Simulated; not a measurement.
# The substitutional impurity Cd_Al in AlN (P6_3mc) at charge +1

One charge state (+1) of a substitutional impurity in AlN (P6_3mc), run in a cell of 72 host atoms with 1 Al taken out and 1 Cd put in.

Calculated with an electronic-structure code; plane-wave PAW DFT, r2SCAN; relaxation and single points of a defect supercell at fixed charge in a uniform background.

### Step 1. The starting structure

The cell holds 72 atoms: 35 Al, 36 N and 1 Cd. Cell: a = 9.320 Å, b = 9.320 Å, c = 9.956 Å, α = 90.0°, β = 90.0°, γ = 120.0°. It derives from AlN (space group P6_3mc). Nearest the centre at fractional (0.444, 0.556, 0.500): Cd34 at 0.00 Å, N11 at 1.89 Å, N43 at 1.89 Å, N35 at 1.89 Å, N40 at 1.90 Å, Al9 at 3.07 Å, Al13 at 3.07 Å, Al41 at 3.07 Å. The cell carries charge +1.

As a file:

```xyz
72
Lattice="9.3196 0.0000 0.0000 -4.6598 8.0710 0.0000 0.0000 0.0000 9.9565" Properties=species:S:1:pos:R:3 pbc="T T T"
Al    1.5533    0.8968    2.4852
Al    0.0000    1.7936    4.9743
N     1.5533    0.8968    4.3848
N     0.0000    1.7936    1.8957
Al    1.5533    0.8968    7.4634
Al    0.0000    1.7936    9.9525
N     1.5533    0.8968    9.3631
N     0.0000    1.7936    6.8739
Al    0.0000    3.5871    2.4852
Al   -1.5533    4.4839    4.9743
N     0.0000    3.5871    4.3848
N    -1.5533    4.4839    1.8957
Al    0.0000    3.5871    7.4634
Al   -1.5533    4.4839    9.9525
N     0.0000    3.5871    9.3631
N    -1.5533    4.4839    6.8739
Al   -1.5533    6.2774    2.4852
Al   -3.1065    7.1742    4.9743
N    -1.5533    6.2774    4.3848
N    -3.1065    7.1742    1.8957
Al   -1.5533    6.2774    7.4634
Al   -3.1065    7.1742    9.9525
N    -1.5533    6.2774    9.3631
N    -3.1065    7.1742    6.8739
Al    4.6598    0.8968    2.4852
Al    3.1065    1.7936    4.9743
N     4.6598    0.8968    4.3848
N     3.1065    1.7936    1.8957
Al    4.6598    0.8968    7.4634
Al    3.1065    1.7936    9.9525
N     4.6598    0.8968    9.3631
N     3.1065    1.7936    6.8739
Al    3.1065    3.5871    2.4852
Cd    1.5533    4.4839    4.9743
N     3.1065    3.5871    4.3848
N     1.5533    4.4839    1.8957
Al    3.1065    3.5871    7.4634
Al    1.5533    4.4839    9.9525
N     3.1065    3.5871    9.3631
N     1.5533    4.4839    6.8739
Al    1.5533    6.2774    2.4852
Al    0.0000    7.1742    4.9743
N     1.5533    6.2774    4.3848
N     0.0000    7.1742    1.8957
Al    1.5533    6.2774    7.4634
Al    0.0000    7.1742    9.9525
N     1.5533    6.2774    9.3631
N     0.0000    7.1742    6.8739
Al    7.7663    0.8968    2.4852
Al    6.2130    1.7936    4.9743
N     7.7663    0.8968    4.3848
N     6.2130    1.7936    1.8957
Al    7.7663    0.8968    7.4634
Al    6.2130    1.7936    9.9525
N     7.7663    0.8968    9.3631
N     6.2130    1.7936    6.8739
Al    6.2130    3.5871    2.4852
Al    4.6598    4.4839    4.9743
N     6.2130    3.5871    4.3848
N     4.6598    4.4839    1.8957
Al    6.2130    3.5871    7.4634
Al    4.6598    4.4839    9.9525
N     6.2130    3.5871    9.3631
N     4.6598    4.4839    6.8739
Al    4.6598    6.2774    2.4852
Al    3.1065    7.1742    4.9743
N     4.6598    6.2774    4.3848
N     3.1065    7.1742    1.8957
Al    4.6598    6.2774    7.4634
Al    3.1065    7.1742    9.9525
N     4.6598    6.2774    9.3631
N     3.1065    7.1742    6.8739
```

Known beforehand: the electronic dielectric constant, (4.49, 4.49, 4.72), and the static one, (8.15, 8.15, 9.65), computed on the host (DFPT, PBEsol, on the r2SCAN cell), and a cell off the functional's own equilibrium shifts the ionic part.

The cell's shortest repeat is 9.3 Å.

The run is spin-polarised, with the moment locked to 2 μB.

### Step 2. Relaxation, r2SCAN

Random displacements of about 0.05 Å break the site symmetry at the start, so that the relaxation can reach a distorted minimum if there is one. Forces are taken at one point at (¼, ¼, ¼). The cell holds 1 electron fewer than the neutral one, with a uniform background that keeps it neutral on the whole. The moment is locked at 2 μB to get this spin state; other moments, where tried, are runs of their own.

The input, qp1_M2.relax/input.yaml:

```yaml
crystal:
  lattice:
    - [3.10652185, 3.0e-08, 0.0]
    - [-1.55326095, 2.69032682, 0.0]
    - [0.0, 0.0, 4.97823886]
  atoms:
    - { symbol: Al, position: [0.66666667, 0.33333333, 0.49920333] }
    - { symbol: Al, position: [0.33333333, 0.66666667, 0.99920333] }
    - { symbol: "N", position: [0.66666667, 0.33333333, 0.88079667] }
    - { symbol: "N", position: [0.33333333, 0.66666667, 0.38079667] }
  supercell: [3, 3, 2]
  defects: [{ substitution: { at: 33, symbol: Cd } }]
total_charge: 1
basis:
  ecutwfc: 500
  xc_grid: 2
hamiltonian:
  xc: r2scan
  pseudopotentials: { kind: paw, paw: { folder: soft_1 } }
kpoints:
  mp_grid: { grid: [1, 1, 1], shift: [0.25, 0.25, 0.25] }
magnetization:
  spin_polarized: true
  initial_magnetization: 2
  spin_locking: { lock_magnetization: hard }
scf:
  occupations: { method: fixed }
  max_iter: 100
output:
  forces: true
  charged_corrections: { epsilon: [4.49, 4.49, 4.72], static_epsilon: [8.15, 8.15, 9.65] }
relax:
  f_tol: 0.02
  max_steps: 80
  random_displacement: { amplitude: 0.05, seed: 2455 }
checkpoint:
  write: "../qp1_M2.relax.run"
  compress: false
  write_wavefunctions: true
  write_every: 100000
```

Launch:

```console
$ dft run input.yaml --threads 4 --pin off --max-ram 7536MiB --backend cpu --events-out ev --progress --plain --runs-dir out
```

Numbers of over 12 decimals in the logs are rounded to 6 here.

Output:

```text
[... repeated set-up lines and file paths are left out, and long positions are rounded to six places ...]
Warning: This run holds its total moment fixed (magnetization.spin_locking.lock_magnetization: hard) and mixes its density by anderson or broyden (scf.mixing.algorithm, typed or taken by auto). [...]
Engine: dft, aarch64-unknown-linux-gnu
Pseudopotentials: kind: paw
Pseudopotential: Al, paw, valence charge 3, recommended cutoff 500 eV (meta_gga), soft_1/Al.paw
Pseudopotential: N, paw, valence charge 5, recommended cutoff 500 eV (meta_gga), soft_1/N.paw
Pseudopotential: Cd, paw, valence charge 20, recommended cutoff 500 eV (meta_gga), soft_1/Cd.paw
Functional definition: r2SCAN
  parameter k0 = 0.174
  parameter k1 = 0.065
  parameter a1 = 4.9479
  exchange = r2scan_x(k0 = k0, k1 = k1, a1 = a1)
  correlation = r2scan_c
Crystal: 72 atoms, lattice volume = 748.907 Å³
Basis set: ecut = 500 eV, 18913 PW (Γ), exchange–correlation on 144×144×150 points (8 copies of the dense FFT grid, shifted against one another)
Bands: 225, of which v1, the nominal top of the filled ones, is band 152 counted from 1 (151 counted from 0)
Symmetry: 1 space group operations
k-points: 1
Non-local potential: Al, projectors of the file, l = 0: 2, l = 1: 2, l = 2: 1
Non-local potential: N, projectors of the file, l = 0: 2, l = 1: 2, l = 2: 1
Non-local potential: Cd, projectors of the file, l = 0: 3, l = 1: 2, l = 2: 2, l = 3: 1
PAW form: soft (Blöchl's): semilocal exchange-correlation on the pseudo side does not see the compensation charge
PAW frozen core: Al, regenerated for the run's functional (the file was generated under x = pbe(κ = 0.804, μ = 0.219515), c = pbe(β = 0.066725))
PAW frozen core: N, regenerated for the run's functional (the file was generated under x = pbe(κ = 0.804, μ = 0.219515), c = pbe(β = 0.066725))
PAW frozen core: Cd, regenerated for the run's functional (the file was generated under x = pbe(κ = 0.804, μ = 0.219515), c = pbe(β = 0.066725))
PAW one-centre angular grid: Al, 302 points (default); XC on 160 Gauss nodes
PAW one-centre angular grid: N, 302 points (default); XC on 160 Gauss nodes
PAW one-centre angular grid: Cd, 590 points (default); XC on 160 Gauss nodes
Initial density: superposition of atomic densities (chi_scale 0.1, normalization cell, long waves kept (reshape's long-wave potential 0.45 eV rms))
Starting moments: Σ|m| = 2 μB on 72 of 72 sites
Initial wavefunctions: pseudopotential atomic-orbital guess
Functional: x = r2scan, c = r2scan; τ floored in thin density (d = 2e-4 eV/Å³)
SCF iter   1: F=—  HF=-41191.227026 eV  |F-HF|=—  |Δ(HF+E_count)|=         —  Δρ=6.96e-2 (↑6.96e-2 ↓6.76e-2)  dr2=1.82e2  dr2_τ=4.78e0  dr2_m=1.16e-1  M=2.000 μB ∫|m|=2.004 μB  β_m=1.20  ethr=3.10e-3  ⟨swp⟩=5.0  Hψ=1444  notcnv=0  defer=138
preconditioner: auto → Resta (q_TF=auto, 2.348 Å⁻¹)  ε∞=3.3  [insulator: Δε(μ)=0.045 eV  Ē_g=15.335 eV  n_scr=162 (ndim 8)  ℏωp=23.3 eV  f_vac=0.000  ε∞_Penn≈3.3]
spin=Collinear: Resta preconditioning applied to the charge; magnetization (m = ρ↑ − ρ↓) channel mixes plain (no charge-response kernel on spin).
SCF iter   2: F=—  HF=-41155.005676 eV  |F-HF|=—  |Δ(HF+E_count)|=    3.62e1  Δρ=3.74e-2 (↑3.58e-2 ↓3.74e-2)  dr2=4.75e1  dr2_τ=4.49e-1  dr2_m=4.13e-1  M=2.000 μB ∫|m|=2.388 μB  β_m=1.20  ethr=3.10e-3  ⟨swp⟩=3.0  Hψ=781  notcnv=0  defer=141  κ⁻¹=1.0e0(r=1)
SCF iter   3: F=—  HF=-41150.003239 eV  |F-HF|=—  |Δ(HF+E_count)|=    5.00e0  Δρ=1.91e-2 (↑1.91e-2 ↓1.84e-2)  dr2=7.38e0  dr2_τ=9.64e-2  dr2_m=1.09e-1  M=2.000 μB ∫|m|=2.361 μB  β_m=1.20  ethr=3.10e-3  ⟨swp⟩=3.0  Hψ=857  notcnv=0  defer=141  κ⁻¹=1.1e-1(r=2)
SCF iter   4: F=—  HF=-41151.006070 eV  |F-HF|=—  |Δ(HF+E_count)|=    1.00e0  Δρ=1.26e-2 (↑1.26e-2 ↓1.25e-2)  dr2=2.42e0  dr2_τ=3.57e-2  dr2_m=1.02e-2  M=2.000 μB ∫|m|=2.232 μB  β_m=1.20  ethr=2.43e-3  ⟨swp⟩=3.0  Hψ=657  notcnv=0  defer=141  κ⁻¹=1.2e-2(r=3)
SCF iter   5: F=—  HF=-41151.230623 eV  |F-HF|=—  |Δ(HF+E_count)|=   2.25e-1  Δρ=5.64e-3 (↑5.60e-3 ↓5.64e-3)  dr2=4.76e-1  dr2_τ=9.16e-3  dr2_m=6.06e-3  M=2.000 μB ∫|m|=2.203 μB  β_m=1.20  ethr=7.94e-4  ⟨swp⟩=2.0  Hψ=321  notcnv=0  defer=141  κ⁻¹=4.5e-3(r=4)
SCF iter   6: F=—  HF=-41151.299527 eV  |F-HF|=—  |Δ(HF+E_count)|=   6.89e-2  Δρ=1.29e-3 (↑1.13e-3 ↓1.29e-3)  dr2=2.28e-2  dr2_τ=7.09e-4  dr2_m=2.31e-3  M=2.000 μB ∫|m|=2.204 μB  β_m=1.20  ethr=1.56e-4  ⟨swp⟩=2.5  Hψ=473  notcnv=0  defer=141  κ⁻¹=5.1e-4(r=5)
SCF iter   7: F=—  HF=-41151.305040 eV  |F-HF|=—  |Δ(HF+E_count)|=   5.51e-3  Δρ=7.64e-4 (↑7.34e-4 ↓7.64e-4)  dr2=8.95e-3  dr2_τ=1.96e-4  dr2_m=1.26e-4  M=2.000 μB ∫|m|=2.201 μB  β_m=1.20  ethr=7.49e-6  ⟨swp⟩=2.0  Hψ=610  notcnv=0  defer=142  κ⁻¹=5.9e-5(r=6)
SCF iter   8: F=—  HF=-41151.305942 eV  |F-HF|=—  |Δ(HF+E_count)|=   9.02e-4  Δρ=4.23e-4 (↑3.93e-4 ↓4.23e-4)  dr2=2.44e-3  dr2_τ=5.01e-5  dr2_m=4.06e-5  M=2.000 μB ∫|m|=2.200 μB  β_m=1.20  ethr=2.94e-6  ⟨swp⟩=2.5  Hψ=761  notcnv=0  defer=142  κ⁻¹=7.7e-6(r=7)
SCF iter   9: F=—  HF=-41151.306396 eV  |F-HF|=—  |Δ(HF+E_count)|=   4.54e-4  Δρ=2.01e-4 (↑1.85e-4 ↓2.01e-4)  dr2=5.82e-4  dr2_τ=1.07e-5  dr2_m=9.13e-6  M=2.000 μB ∫|m|=2.201 μB  β_m=1.20  ethr=8.01e-7  ⟨swp⟩=2.5  Hψ=617  notcnv=0  defer=142  κ⁻¹=4.5e-6(r=8)
SCF iter  10: F=—  HF=-41151.306630 eV  |F-HF|=—  |Δ(HF+E_count)|=   2.34e-4  Δρ=5.22e-5 (↑4.28e-5 ↓5.22e-5)  dr2=5.22e-5  dr2_τ=8.96e-7  dr2_m=2.81e-6  M=2.000 μB ∫|m|=2.200 μB  β_m=1.20  ethr=1.92e-7  ⟨swp⟩=2.0  Hψ=619  notcnv=0  defer=142  κ⁻¹=1.4e-6(r=8)
SCF iter  11: F=—  HF=-41151.306623 eV  |F-HF|=—  |Δ(HF+E_count)|=   6.91e-6  Δρ=2.70e-5 (↑2.70e-5 ↓2.61e-5)  dr2=1.47e-5  dr2_τ=2.88e-7  dr2_m=1.26e-7  M=2.000 μB ∫|m|=2.200 μB  β_m=1.20  ethr=3.29e-9  ⟨swp⟩=3.0  Hψ=1066  notcnv=0  κ⁻¹=5.0e-6(r=8)
SCF iter  12: F=-41151.306615 eV  HF=-41151.306617 eV  |F-HF|=2.54e-6  |Δ(HF+E_count)|=   5.66e-6  Δρ=1.75e-5 (↑1.53e-5 ↓1.75e-5)  dr2=4.15e-6  dr2_τ=1.10e-7  dr2_m=1.38e-7  M=2.000 μB ∫|m|=2.200 μB  ethr=3.29e-9  ⟨swp⟩=3.0  Hψ=1015  notcnv=0
SCF 1 converged in 12 iterations: F = -41151.306615 eV  dr2 = 4.15e-6
  greatest PAW one-centre occupation: 1.002 electrons in one spin orbital (limit 2), on the Cd atom at site 33 (counted from 0), in its partial waves of l = 0
relax step   1: F+E_penalty+E_count = -41151.30661468 eV  Δ(F+E_penalty+E_count) = +0.000e0 eV  max|allowed force component| = 6.217e0 eV/Å  Δτ_max = 0.0000 Å  (12 SCF iters, dr2 threshold 1.00e-5 eV, accepted)
[... the SCF cycles and remarks between the steps are left out from here to the last step ...]
[...]
SCF iter   4: F=—  HF=-41155.241341 eV  |F-HF|=—  |Δ(HF+E_count)|=   4.90e-4  Δρ=2.33e-5 (↑2.33e-5 ↓2.23e-5)  dr2=1.05e-5  dr2_τ=1.12e-7  dr2_m=6.84e-8  M=2.000 μB ∫|m|=2.255 μB  β_m=1.20  ethr=2.06e-8  ⟨swp⟩=2.0  Hψ=621  notcnv=0  defer=132  κ⁻¹=4.8e-3(r=3)
SCF iter   5: F=—  HF=-41155.241343 eV  |F-HF|=—  |Δ(HF+E_count)|=   1.95e-6  Δρ=1.35e-5 (↑1.10e-5 ↓1.35e-5)  dr2=2.68e-6  dr2_τ=4.33e-8  dr2_m=1.29e-7  M=2.000 μB ∫|m|=2.255 μB  β_m=1.20  ethr=3.46e-9  ⟨swp⟩=2.0  Hψ=622  notcnv=0  defer=132  κ⁻¹=2.1e-3(r=4)
SCF iter   6: F=—  HF=-41155.241344 eV  |F-HF|=—  |Δ(HF+E_count)|=   7.52e-7  Δρ=8.76e-6 (↑7.67e-6 ↓8.76e-6)  dr2=1.39e-6  dr2_τ=1.15e-8  dr2_m=1.94e-8  M=2.000 μB ∫|m|=2.255 μB  β_m=1.20  ethr=8.82e-10  ⟨swp⟩=2.0  Hψ=324  notcnv=0  defer=132  κ⁻¹=3.4e-4(r=5)
SCF iter   7: F=—  HF=-41155.241344 eV  |F-HF|=—  |Δ(HF+E_count)|=   1.97e-7  Δρ=4.66e-6 (↑3.32e-6 ↓4.66e-6)  dr2=2.88e-7  dr2_τ=7.61e-9  dr2_m=3.34e-8  M=2.000 μB ∫|m|=2.255 μB  β_m=1.20  ethr=4.57e-10  ⟨swp⟩=2.0  Hψ=619  notcnv=0  defer=132  κ⁻¹=1.0e-4(r=6)
SCF iter   8: F=—  HF=-41155.241344 eV  |F-HF|=—  |Δ(HF+E_count)|=   5.18e-8  Δρ=1.75e-6 (↑1.38e-6 ↓1.75e-6)  dr2=4.60e-8  dr2_τ=6.40e-10  dr2_m=1.75e-9  M=2.000 μB ∫|m|=2.255 μB  β_m=1.20  ethr=3.29e-11  ⟨swp⟩=3.0  Hψ=1063  notcnv=0  κ⁻¹=3.1e-5(r=7)
SCF iter   9: F=-41155.241344 eV  HF=-41155.241344 eV  |F-HF|=6.80e-9  |Δ(HF+E_count)|=   1.42e-8  Δρ=7.60e-7 (↑7.46e-7 ↓7.60e-7)  dr2=8.36e-9  dr2_τ=1.44e-10  dr2_m=2.51e-10  M=2.000 μB ∫|m|=2.255 μB  ethr=1.51e-11  ⟨swp⟩=3.0  Hψ=1015  notcnv=0
SCF 6 converged in 9 iterations: F = -41155.241344 eV  dr2 = 8.36e-9
relax step   6: F+E_penalty+E_count = -41155.24134440 eV  Δ(F+E_penalty+E_count) = -5.414e-4 eV  max|allowed force component| = 9.621e-3 eV/Å  Δτ_max = 0.0044 Å  (9 SCF iters, accepted)
NSCF: frozen V_eff on 1 k-points
the band table was solved once a step of the walk had ended and its energy, with any forces and stress, was formed, with the checks that follow a solve (2409 applications of the Hamiltonian). They found nothing against the state; [...]
iter 1 solved again at ethr=2.75e-12 eV; its pass at ethr=3.10e-3 eV (dr2=8.36e-9 eV) is discarded
SCF iter   1: F=—  HF=-41155.241344 eV  |F-HF|=—  |Δ(HF+E_count)|=         —  Δρ=7.59e-7 (↑7.46e-7 ↓7.59e-7)  dr2=8.35e-9  dr2_τ=1.43e-10  dr2_m=2.52e-10  M=2.000 μB ∫|m|=2.255 μB  β_m=1.20  ethr=2.75e-12  ⟨swp⟩=2.0  Hψ=1252  notcnv=0
SCF iter   2: F=-41155.241344 eV  HF=-41155.241344 eV  |F-HF|=3.81e-9  |Δ(HF+E_count)|=   4.13e-9  Δρ=5.41e-7 (↑5.25e-7 ↓5.41e-7)  dr2=4.58e-9  dr2_τ=5.79e-11  dr2_m=2.71e-11  M=2.000 μB ∫|m|=2.255 μB  ethr=2.75e-12  ⟨swp⟩=2.0  Hψ=762  notcnv=0
SCF 7 converged in 2 iterations: F = -41155.241344 eV  dr2 = 4.58e-9
NSCF: frozen V_eff on 1 k-points
the band table was solved once a step of the walk had ended and its energy, with any forces and stress, was formed, with the checks that follow a solve (1620 applications of the Hamiltonian). They found nothing against the state; [...]
SCF converged after 2 iterations
Stability not checked: this state was not tested for a lower state beside it, because the mixer in use, unlike msr1, does not test its closes by its own steps (another_mixer; see scf.mixing.algorithm and scf.lower_state_search)
Magnetization: 2.0000 μB (153.0000 up, 151.0000 down)
Absolute magnetization: 2.2629 μB (∫|ρ↑−ρ↓|, with the PAW one-centre terms)
Spin contamination: 0.0135 ħ² per cell (⟨S²⟩ above its minimum at these occupations)
Per-site moments (μB) at R_I (Å): [(1.8367135877290463e-5, 0.775236), (-0.000241544, 0.757919), (0.00721465, 0.772861), [... 69 left out ...]
Free energy (F): -41155.241344 eV
Harris-Foulkes:  -41155.241344 eV  (|F-HF|=3.81e-9)
Internal energy: -41155.241344 eV  (E = F + TS)
E sigma→0 (E₀):  -41155.241344 eV
Fermi energy:    7.026521 (↑ 6.943104, ↓ 7.026521) eV
--- Per-component energies (eV) ---
  E_band       = -63.578755
  E_kinetic    = 6085.833704
  E_local      = -12396.718597  (includes V_loc(G=0)·N_el)
  E_nonlocal   = 1685.299829
  E_hartree    = 5099.245893
  E_xc         = -3571.726645
  E_vxc        = -4416.898559  (∫ρ·V_xc dr)
  E_paw        = -25424.394709  (= ΣΔE_a)
  E_vpaw       = -1458.671512  (= ΣTr[D̂ρ^β])
  E_aug_tail   = 0.000347  (compensation charges beyond the density's cutoff)
  E_vtau       = 239.083766  (kinetic-family band-sum trace: ∫τ·v_τ [+ j·A + Jᵃ·Aᵃ] dr)
  E_ewald      = -12629.048286
  E_core_change = -3.732881  (= ΣΔE_core)
  E_smearing   = -0.000000  (= −TS)
  E_closure    = -0.000000  (closes the sum)
  E_deformation_potential = 17.446336  (in the stress; not in F)
  Σ components = -41155.241344   (vs F -41155.241344, Δ=0.00e0)
--- Forces (eV/Å), atoms counted from 1 ---
  atom   1  Al    -0.00110275     0.00160383    -0.00219899
  atom   2  Al    -0.00337798     0.00147199    -0.00237706
  [... 6 atoms left out ...]
  atom   9  Al     0.00002277     0.00099182     0.00651038
  [... 1 atom left out ...]
  atom  11  N     -0.00424083     0.00456063     0.00015540
  [... 1 atom left out ...]
  atom  13  Al     0.00017615     0.00255375    -0.00126645
  [... 20 atoms left out ...]
  atom  34  Cd     0.00957272    -0.00246757     0.00208885
  atom  35  N      0.00741315    -0.00601103    -0.00530093
  [... 1 atom left out ...]
  atom  37  Al     0.00230603    -0.00077126     0.00584013
  [... 2 atoms left out ...]
  atom  40  N     -0.00308668     0.00228009    -0.00096994
  atom  41  Al    -0.00009445    -0.00109056     0.00514672
  [... 1 atom left out ...]
  atom  43  N     -0.00550675     0.00573414    -0.00274554
  [... 1 atom left out ...]
  atom  45  Al    -0.00095045    -0.00181126     0.00293155
  [... 27 atoms left out ...]
  max |Σ_I F_I| component: 3.19e-2 eV/Å
--- Charged-cell corrections in eV (Makov–Payne, q = +1.000 e, ε = [8.150, 8.150, 9.650]) ---
  F (periodic)     = -41155.241344  (uncorrected; the corrections below are reported, never added to it)
  E_corr1          = +0.262777  (monopole, q²α_M/2ε̄L, of the cell on which ε is isotropic)
  F Makov-Payne    = -41154.978567  (F + E_corr1; no measured alignment; for a localised charge, not one spread in a band: unchecked)
  no potential alignment in this run, which stands beside a crystal: run the host's input off dft write-host-input, and read the two finished runs by dft place-levels (neither reads a slab, a wire or a sheet, whose cell leaves a vacuum)
--- Band table (eV) ---
  k-point 0 ↑: bands = ["-96.7556", "-56.9722", "-56.8963", "-56.8613", [... 217 left out ...] "18.0968", "18.2366", "18.2758", "18.3383"]
  k-point 0 ↓: bands = ["-96.6228", "-56.8229", "-56.7828", "-56.7423", [... 217 left out ...] "18.1256", "18.2756", "18.3277", "18.3672"]
--- Relaxed structure (6 steps of the walk, 6 accepted, 0 SCFs on fresh bases) ---
  F+E_penalty+E_count = -41155.24134440 eV   max|allowed force component| = 9.621e-3 eV/Å
  atoms:
    - { symbol: Al, position: [0.221390, 0.109533, 0.248543] }
    - { symbol: Al, position: [0.105488, 0.215635, 0.500326] }
    [... 6 atoms left out ...]
    - { symbol: Al, position: [0.216732, 0.439954, 0.244730] }
    [... 1 atom left out ...]
    - { symbol: N, position: [0.191086, 0.426245, 0.432742] }
    [... 1 atom left out ...]
    - { symbol: Al, position: [0.214621, 0.439678, 0.753654] }
    [... 20 atoms left out ...]
    - { symbol: Cd, position: [0.440532, 0.557892, 0.494961] }
    - { symbol: N, position: [0.569598, 0.429150, 0.431692] }
    [... 1 atom left out ...]
    - { symbol: Al, position: [0.558327, 0.440433, 0.754115] }
    [... 2 atoms left out ...]
    - { symbol: N, position: [0.444101, 0.554941, 0.715292] }
    - { symbol: Al, position: [0.558700, 0.781899, 0.244785] }
    [... 1 atom left out ...]
    - { symbol: N, position: [0.572494, 0.807580, 0.432996] }
    [... 1 atom left out ...]
    - { symbol: Al, position: [0.559209, 0.784238, 0.753757] }
    [... 27 atoms left out ...]
```

Run time: 3.8 min. Hardware: 4 threads of Arm Neoverse V1, shared host; peak memory 2.8 GiB; 15 min of CPU time.

The steps of the relaxation:

| step | energy less that of the first step (eV) | largest force component (eV/Å) |
| --- | --- | --- |
| 1 | 0.0000 | 6.2168 |
| 2 | -3.0068 | 1.9650 |
| 3 | -3.8202 | 1.0930 |
| 4 | -3.9058 | 0.3398 |
| 5 | -3.9342 | 0.0392 |
| 6 | -3.9347 | 0.0096 |

The atoms that moved most (Å, from the sites as typed, ahead of the random displacement, the mean shift of all atoms taken out):

| atom | dx | dy | dz | length |
| --- | --- | --- | --- | --- |
| N11 | -0.205 | -0.140 | -0.073 | 0.259 |
| N43 | 0.019 | 0.247 | -0.070 | 0.258 |
| N40 | 0.000 | 0.001 | 0.251 | 0.251 |
| N35 | 0.202 | -0.117 | -0.083 | 0.248 |
| Al33 | 0.026 | -0.015 | -0.075 | 0.081 |
| Al45 | 0.004 | 0.059 | 0.045 | 0.074 |
| Al13 | -0.048 | -0.032 | 0.044 | 0.073 |
| Al37 | 0.045 | -0.026 | 0.048 | 0.071 |

The largest force component ends at 0.0096 eV/Å, within the tolerance of 0.02 eV/Å. The energy fell by 3.93 eV, counted from the randomly displaced start.

Neighbours of Cd34 at the end:

| atom | distance (Å) |
| --- | --- |
| N11 | 2.107 |
| N43 | 2.109 |
| N35 | 2.174 |
| N40 | 2.194 |
| N36 | 3.002 |
| Al9 | 3.078 |
| Al41 | 3.078 |
| Al10 | 3.097 |
| Al42 | 3.098 |
| Al33 | 3.143 |
| Al13 | 3.156 |
| Al2 | 3.157 |

[end of part 1 of 2]

[Logs are printed without paths, hosts, clocks, repeated set-up lines and the standing remarks that a program may print on its own settings, such as how far it seeks lower states.]

[Hosts, paths, dates, database ids (printed as entryN), source tags and the programs' standing remarks are cut or masked in the printed files.]

[A defect's name tells the site on which it was built; relaxed atoms can leave that site.]

[For some hosts the program warned that the k-mesh of the response run may be too coarse for force constants and the static dielectric constant; such warnings are not shown here.]
